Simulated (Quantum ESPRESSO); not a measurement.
# Plane-wave counts, real-space grid and wave-function memory for hexagonal CrTe

## Problem

A plane-wave calculation is to be run on hexagonal CrTe, space group $P6_3/mmc$, with four atoms in the cell. The compound is a magnetic metal, so the run needs two spin channels and a mesh of k-points. Before choosing a machine, one wants to know how large the arrays will be. The cell and the cutoffs nearly fix this.

The potentials are ultrasoft, and the density has its own cutoff $E_\rho$, separate from the cutoff $E_c$ of the wave functions. The starting structure came from the Crystallography Open Database.

| quantity | symbol | value | unit | origin |
| --- | --- | --- | --- | --- |
| volume of the cell | $V$ | 85.25 | Å³ | from the cell |
| length of cell vector 1 | $∣a_1∣$ | 3.981 | Å | from the cell |
| length of cell vector 2 | $∣a_2∣$ | 3.981 | Å | from the cell |
| length of cell vector 3 | $∣a_3∣$ | 6.211 | Å | from the cell |
| cutoff of the wave functions | $E_c$ | 544.2 | eV | setting of the run |
| cutoff of the density | $E_\rho$ | 3810 | eV | setting of the run |
| potentials | $\text{set}$ | GBRV 1.5 LDA | – | setting of the run |
| states at each k-point | $N_b$ | 39 | – | computed [1] |
| irreducible k-points | $N_k$ | 28 | – | computed [1] |
| spin channels | $N_s$ | 2 | – | setting of the run |
| hardware | $\text{host}$ | Intel(R) Xeon(R) Platinum 8175M CPU @ 2.50GHz (Skylake/Cascade Lake), 2 processes in 2 pools of k-points | – | computed [1] |

[1] Computed: Quantum ESPRESSO 7.5, DFT, LDA+U, plane waves with GBRV 1.5 LDA potentials, no spin-orbit coupling.

Constants: $\hbar^2/2m_0$ = 3.81 eV Å².

(a) Why must the density have a higher cutoff than the wave functions, and does the chosen ratio suffice?

(b) How many reciprocal-lattice vectors describe the density, and how many plane waves describe a wave function?

(c) How many real-space grid points are needed along each cell vector, and how much of the grid's capacity does the density use?

(d) How much memory do the wave functions take if those of all k-points and both spins are kept?

## Solution

### Products of waves reach twice as far

A wave function at k-point $\mathbf k$ is a sum of plane waves,

$$\psi_{\mathbf k}(\mathbf r)=\sum_{\mathbf G}c_{\mathbf G}\,e^{i(\mathbf k+\mathbf G)\cdot\mathbf r},\qquad \frac{\hbar^2|\mathbf k+\mathbf G|^2}{2m_0}\le E_c .$$

The density contains

$$\psi_{\mathbf k}^*\psi_{\mathbf k}=\sum_{\mathbf G,\mathbf G'}c_{\mathbf G'}^*c_{\mathbf G}\,e^{i(\mathbf G-\mathbf G')\cdot\mathbf r}.$$

Both $\mathbf k+\mathbf G$ and $\mathbf k+\mathbf G'$ lie in a sphere of radius $G_c$, so their difference can be as long as $2G_c$. Energy goes as the square of the length, and the product therefore needs $E_\rho=4E_c$.

Ultrasoft potentials add augmentation charges near the nuclei. These vary more sharply than the smooth product and call for a larger ratio. Here

$$\frac{E_\rho}{E_c}=\frac{3810\ \text{eV}}{544.2\ \text{eV}}=7.00 .$$

The smooth part is thus held in full, with room left for the augmentation charges. Whether that room is enough for Cr and Te is a question of convergence, which counting cannot settle.

### Counting vectors in a sphere

The density keeps every $\mathbf G$ with $\hbar^2G^2/2m_0\le E_\rho$, which is a sphere of radius

$$G_\rho=\sqrt{\frac{E_\rho}{\hbar^2/2m_0}}=\sqrt{\frac{3810\ \text{eV}}{3.81\ \text{eV Å}^2}}=31.623\ \text{Å}^{-1}.$$

Each reciprocal-lattice vector owns a volume $(2\pi)^3/V$. The one approximation is to replace the number of lattice points by the volume of the sphere divided by this share:

$$N_G=\frac{V}{(2\pi)^3}\int_0^{G_\rho}4\pi G^2\,dG=\frac{V}{8\pi^3}\,\frac{4\pi G_\rho^3}{3}=\frac{VG_\rho^3}{6\pi^2}.$$

With the numbers,

$$N_G=\frac{85.25\ \text{Å}^3\times(31.623\ \text{Å}^{-1})^3}{6\pi^2}=\frac{2.696\times10^{6}}{6\pi^2}=45530 .$$

The sphere for a wave function is centred on $-\mathbf k$, which leaves its volume unchanged. Its radius goes as $\sqrt{E_c}$, so

$$N_{pw}=N_G\left(\frac{E_c}{E_\rho}\right)^{3/2}=\frac{45530}{7.00^{1.5}}=2460 .$$

### From the sphere to the grid

Write $\mathbf G=\sum_j m_j\mathbf b_j$ with $\mathbf a_i\cdot\mathbf b_j=2\pi\delta_{ij}$. Then $\mathbf G\cdot\mathbf a_i=2\pi m_i$, and since a scalar product cannot exceed the product of the lengths,

$$|m_i|\le\frac{G_\rho|a_i|}{2\pi}.$$

For the two equal in-plane vectors and for the third,

$$m_1=m_2=\frac{31.623\times3.981}{2\pi}=20.04,\qquad m_3=\frac{31.623\times6.211}{2\pi}=31.26 .$$

The indices are integers, so they run from $-20$ to $20$ in the plane and from $-31$ to $31$ along the third vector. This takes $2m_i+1$ points, or 41, 41 and 63. Fast Fourier transforms work best on products of small primes, so each number is raised to the next one with no prime factor above 5:

$$n_1=n_2=45,\qquad n_3=64 .$$

The share of the grid's Fourier components that the density uses is

$$f=\frac{N_G}{n_1n_2n_3}=\frac{45530}{45\times45\times64}=0.351 .$$

A limiting case explains this low value. Without any rounding, the box of indices would hold $\prod_i 2m_i=G_\rho^3|a_1||a_2||a_3|/\pi^3$ points, and the share would be

$$\frac{VG_\rho^3/6\pi^2}{G_\rho^3|a_1||a_2||a_3|/\pi^3}=\frac{\pi}{6}\,\frac{V}{|a_1||a_2||a_3|}.$$

This is $\pi/6$, about 0.52, for an orthogonal cell. The hexagonal angle brings in a factor $\sqrt3/2$ and lowers it to about 0.45. The rest of the loss comes from rounding up the grid.

### Memory of the wave functions

A complex number in double precision takes 16 bytes. One k-point and one spin need

$$16N_{pw}N_b=16\times2460\times39=1.535\times10^{6}\ \text{bytes}.$$

For all k-points and both spins, with $2^{20}$ bytes to the MiB,

$$M_\psi=\frac{1.535\times10^{6}\times28\times2}{2^{20}}=82.0\ \text{MiB}.$$

| step | symbol | value | unit |
| --- | --- | --- | --- |
| ratio of the cutoffs | $E_\rho/E_c$ | 7.00 | – |
| radius of the density sphere | $G_\rho$ | 31.623 | 1/Å |
| vectors in the density sphere | $N_G$ | 45530 | – |
| plane waves per k-point | $N_{pw}$ | 2460 | – |
| largest index along vector 1, before rounding down | $m_1$ | 20.04 | – |
| grid points along vector 1 | $n_1$ | 45 | – |
| largest index along vector 2, before rounding down | $m_2$ | 20.04 | – |
| grid points along vector 2 | $n_2$ | 45 | – |
| largest index along vector 3, before rounding down | $m_3$ | 31.26 | – |
| grid points along vector 3 | $n_3$ | 64 | – |
| share of the grid that the density sphere fills | $f$ | 0.351 | – |
| wave functions at all k-points and spins | $M_\psi$ | 82.0 | MiB |

### Against the program's own counts

The reference is a Quantum ESPRESSO run with the same cell and cutoffs.

| quantity | this estimate | held against | unit | estimate less reference |
| --- | --- | --- | --- | --- |
| vectors of the density, against the program's count | 45530 | 45405 (a) | – | +120 (+0.3 %) |
| grid along vector 1, against the grid used | 45 | 45 (a) | – | 0 |
| grid along vector 2, against the grid used | 45 | 45 (a) | – | 0 |
| grid along vector 3, against the grid used | 64 | 64 (a) | – | 0 |
| wave functions, beside the peak memory of the run | 82.0 | 480 (a) | MiB | −398 (factor 0.17) |

(a) Full calculation, as in [1].

The vector counts agree to 0.3 %. In this hexagonal lattice, vectors related by symmetry enter the sphere together, in groups of up to 24. The difference amounts to about five such groups, which is ordinary scatter of a lattice count about a volume. The grids agree exactly, as they should: the program sizes its grid by the same rule, so these rows check the arithmetic and are no independent test.

The memory row does not compare like with like. The peak also holds grids, augmentation tables, the mixing history and work arrays, while the wave functions may be kept on disk. The grid has about $1.3\times10^{5}$ points, so a single complex array on it takes about 2 MB, more than all the states at one k-point and spin. Some forty such arrays would equal the whole store of wave functions. For a cell this small, $M_\psi$ is therefore a poor guide to the memory a machine must have.

### What limits the accuracy

For the cell as given, the inputs are sharp and only the lattice scatter remains. If the estimate is carried over to another cell of the same compound, relaxed or measured, the lattice lengths become the limiting input. A uniform change of 1 % in the lengths changes $V$, and with it $N_G$, $N_{pw}$ and $M_\psi$, by about 3 %.

The grid responds in jumps. The in-plane bound of 20.04 lies only about 0.2 % above an integer. An in-plane length shorter by slightly more than that, or a density cutoff lower by about 0.4 %, would reduce the largest index to 19 and the grid from 45 to 40 points along both vectors. Separate runs at neighbouring volumes can thus end up on different grids unless the grid is fixed by hand.

Among the settings, $N_G$ goes as $E_\rho^{3/2}$, and $N_{pw}$ and $M_\psi$ go as $E_c^{3/2}$. Raising $E_\rho$ alone adds only grid work, whereas raising $E_c$ makes every matrix operation on the wave functions dearer.

Cost of the run (Quantum ESPRESSO's pw.x, SCF, LDA+U, spin-polarised, CrTe, 4 atoms, k-mesh 6×6×6, cutoff 544.2 eV): 50 s of wall time on 2 MPI ranks of Intel Xeon Platinum 8175M at 2.50GHz (Skylake/Cascade Lake), shared host.
